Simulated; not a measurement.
# LiF (Fm-3m): I_F, q = −1, part 3 of 3

How does the lattice of LiF (Fm-3m) respond to I_F at charge −1, and which states lie at the filling edge? The model is a cell of 54 host atoms with 1 F taken out and 1 I put in.

Plane-wave PAW DFT, PBEsol and HSE06; relaxation and single points of a defect supercell at fixed charge in a uniform background.

So far. Step 4 (Single point): Under HSE06 at the zone centre alone, the highest filled state is spin up, spread over 52 of 54 atoms, and the lowest empty one, 0.55 eV above it, is spin down, spread over 53 of 54 atoms.

## 4. Single point (continued)

Level of this step: plane-wave PAW DFT, HSE06; single point of a supercell at fixed charge in a uniform background; PAW set soft_1.

Electrostatic potential energy in the ac plane at fractional y = 0.500, through the centre, with atoms of F and I within 0.45 Å of it. With pseudopotentials it is smooth inside the atoms' cores, unlike the true potential.

Values in eV, 13 rows by 16 columns, each cell a mean:
```
  8   0  -1   7   7   8   5  -4   4   8   8   8   5   6   8   8
  8 -16 -35 -15   7   7  -1 -32 -28   2   8   7 -21 -28  -4   8
  8   4 -19 -22   5   7   7  -8 -25  -5   8   8  -4 -31 -23   6
  8   7   8   8   9   8   7   8   8   8   8   7   8   5   3   8
  8   7   8   8   8   5  -5  -8   2   8   9   8   8   8   8   8
  7 -14 -19   2   8   2 -26 -21 -22  -8   7   9  -6 -18   0   8
  8  -9 -35 -23   7   6 -16 -14   0 -26  -1   8  -4 -34 -29   4
  8   7  -1  -5   8   9   5 -13 -24 -28  -5   7   8  -1  -9   5
  8   8   8   8   8   8   9   8   3   0   5   8   9   8   8   8
  8   0  -7   5   7   8   8   2   6   8   7   8   4   3   8   7
  8  -7 -35 -26   5   8   4 -28 -29  -1   7   7 -14 -34 -14   7
  8   7  -9 -20   2   8   8  -8 -29 -14   7   7   3 -22 -26   3
  8   8   8   8   8   8   8   8   6   6   8   8   8   7   5   8
```
Columns run along a (8.5 Å; values clipped at the 3rd and 97th percentile), rows up along c (8.5 Å). Atoms in or near the plane, at fractional coordinates: F at (0.17, 0.17), F at (0.15, 0.51), F at (0.15, 0.85), F at (0.51, 0.15), I at (0.50, 0.50), F at (0.49, 0.85), F at (0.85, 0.15), F at (0.85, 0.49), F at (0.83, 0.83).

## 5. Single point on the relaxed structure

The energy is taken again at one point at (¼, ¼, ¼), on the same structure.

The sampling is now one point at (¼, ¼, ¼).

qm1_M1.hybq/input.yaml

```yaml
crystal:
  checkpoint: "../qm1_M1.hrelax.run"
  host: checkpoint
total_charge: -1
basis:
  ecutwfc: 420
  xc_grid: 2
hamiltonian:
  xc: hse06
  pseudopotentials: { kind: paw, paw: { folder: soft_1 } }
kpoints:
  mp_grid: { grid: [1, 1, 1], shift: [0.25, 0.25, 0.25] }
magnetization:
  spin_polarized: true
  initial_magnetization: 1
  spin_locking: { lock_magnetization: hard }
scf:
  occupations: { method: fermi_dirac, width: 0.01 }
  max_iter: 60
output:
  forces: true
  charged_corrections:
    epsilon: 2.09
    static_epsilon: 9.46
    defect_position: [0.5, 0.5, 0.5]
  eigenvalues: true
checkpoint:
  read: "../qm1_M1.hrelax.run"
  write: "../qm1_M1.hybq.run"
  compress: false
  write_wavefunctions: false
  write_every: 100000
```

Started as:

```
$ dft run input.yaml --threads 4 --pin off --max-ram 14131MiB --backend cpu --events-out ev --progress --plain --runs-dir out
```

Numbers of over 12 decimals in the logs are rounded to 6 here.

Output:

```text
[...]
Warning: kpoints.mp_grid.shift: disabling space-group detection — at a shift other than 0 and half a step a hybrid functional's run that is held to the crystal's symmetry can end above its lowest state, and by default nothing tells of it, so the full k-mesh [...]
[...]
Crystal: 54 atoms, lattice volume = 434.138 Å³
Basis set: ecut = 420 eV, 8441 PW (Γ), exchange–correlation on 120×120×120 points (8 copies of the dense FFT grid, shifted against one another)
Bands: 195, of which v1, the nominal top of the filled ones, is band 141 counted from 1 (140 counted from 0)
Symmetry: 1 space group operations
k-points: 1
[...]
Frozen-core exchange: fock
[...]
--- Forces (eV/Å), atoms counted from 1 ---
  atom   1  Li     0.00008733     0.00009526     0.00003710
  atom   2  F      0.00278861     0.00215192     0.00327284
  [... 13 atoms left out ...]
  atom  16  F      0.00901632    -0.00706012    -0.00018157
  [... 11 atoms left out ...]
  atom  28  I     -0.00148555     0.00028100    -0.00202986
  atom  29  Li     0.00042304     0.00051781    -0.01150763
  [... 2 atoms left out ...]
  atom  32  F      0.00121188    -0.00697824     0.00903008
  atom  33  Li    -0.00244043    -0.00807923    -0.00218443
  [... 1 atom left out ...]
  atom  35  Li     0.01118646    -0.00089362     0.00148419
  [... 8 atoms left out ...]
  atom  44  F     -0.00622826    -0.00047986     0.00970892
  atom  45  Li    -0.00976571     0.00148193    -0.00231767
  [... 1 atom left out ...]
  atom  47  Li     0.00205226     0.00698422     0.00188043
  [... 3 atoms left out ...]
  atom  51  Li    -0.00020320    -0.00001122     0.01400892
  [... 3 atoms left out ...]
  max |Σ_I F_I| component: 6.84e-6 eV/Å
[...]
E_corr1          = +1.314032  (monopole, q²α_M/2εL)
[...]
--- Band table (eV) ---
[...]
[key lines of the parts left out:]
Magnetization: 1.0000 μB (141.0000 up, 140.0000 down)
Free energy (F): -34126.316641 eV
Fermi energy:    11.861264 (↑ 12.077178, ↓ 7.768300) eV
```

Run time: 2.9 min. Hardware: 4 threads of Arm Neoverse V1, shared host; peak memory 1.9 GiB.

Under HSE06 at one point at (¼, ¼, ¼) the largest force component on this structure is 0.02 eV/Å. Filled and empty levels lie 0.55 eV apart.

The largest moments in the atoms' spheres: I28 0.01, Li17 0.01, Li9 0.01, Li15 0.01, Li11 0.01, Li39 0.01 μB.

From the caveats of place-levels on the HSE06 run of this state at one point at (¼, ¼, ¼), each cut to its opening words:

- charge −1 (1 μB): how wide its charge is, is not read beside other atoms or cores, and a band state would take no correction
- charge −1 (1 μB): a band-filling correction moves a carrier to the host's band edge, which changes its energy by -0.197 eV
- charge −1 (1 μB): its alignment with the host at atomic sites is doubtful: the cell is too small to show whether the defect's potential has decayed: take a larger one
- charge −1 (1 μB): flagged: gap may close across zone
- charge −1 (1 μB): flagged: stability check not made

## 6. What came out

| Property | Result |
| --- | --- |
| charge | −1 |
| total moment | 1.00 μB, locked in the input |
| energy gained in the first finished relaxation of this state as set up | 5.25 eV, from the randomly displaced start |
| largest displacement from the ideal sites (HSE06) | 0.42 Å, counted against the far atoms |
| neighbours of I28 (HSE06) | Li 2.36, Li 2.36, Li 2.36, Li 2.36, Li 2.36, Li 2.36 Å |
| move of I28 off its site | 0.00 Å |
| highest filled state at the first k-point | spin up, spread over 52 of 54 atoms |
| lowest empty state at the first k-point | 0.55 eV above it, spin down, spread over 53 of 54 atoms |
| largest moment in an atom's sphere | 0.01 μB on Li9, 3.5 Å from the centre; 7 or more others come within a tenth of that |
| largest moment in an atom's sphere | 0.01 μB on I28, 0.0 Å from the centre; 7 or more others come within a tenth of that |

At charge −1 the cell relaxes by 5.25 eV from its start (a figure that depends in part on that start) in its first finished relaxation; after the last one (HSE06) atoms stand up to 0.42 Å from the ideal sites; at the first k-point the highest filled state is spread over 52 of 54 atoms and the lowest empty one lies 0.55 eV above it. place-levels (HSE06) holds charge −1 at 1 μB, and puts (0/−1) at 11.63 eV (with band filling) above the valence top, with a gap of 11.55 eV. The energy fell by 5.255 eV from the randomly displaced start; against the sites as typed, Li29 ends farthest off, by 0.39 Å. Under HSE06, from the first step to the last the energy fell by 0.015 eV, and the largest move was 0.07 Å (Li33 and 1 other atom alike). Under HSE06 the spin or a carrier reads as spread out; as far as it is, those hyperfine couplings shrink as the cell grows and aren't those of a centre alone. Under HSE06 at one point at (¼, ¼, ¼), the place-levels run that reads this state adds a band-filling term of -0.20 eV, which it does where it finds carriers beyond a band edge of the host. Limits: one k-point off the zone centre stands for the whole zone; the images are only 8.5 Å apart; spin–orbit coupling, which can matter with heavy atoms, is left out.

[Logs are printed without paths, hosts, clocks, repeated set-up lines and the standing remarks that a program may print on its own settings, such as how far it seeks lower states.]

[Hosts, paths, dates, database ids (printed as entryN), source tags and the programs' standing remarks are cut or masked in the printed files.]

[A defect's name tells the site on which it was built; relaxed atoms can leave that site.]

[For some hosts the program warned that the k-mesh of the response run may be too coarse for force constants and the static dielectric constant; such warnings are not shown here.]
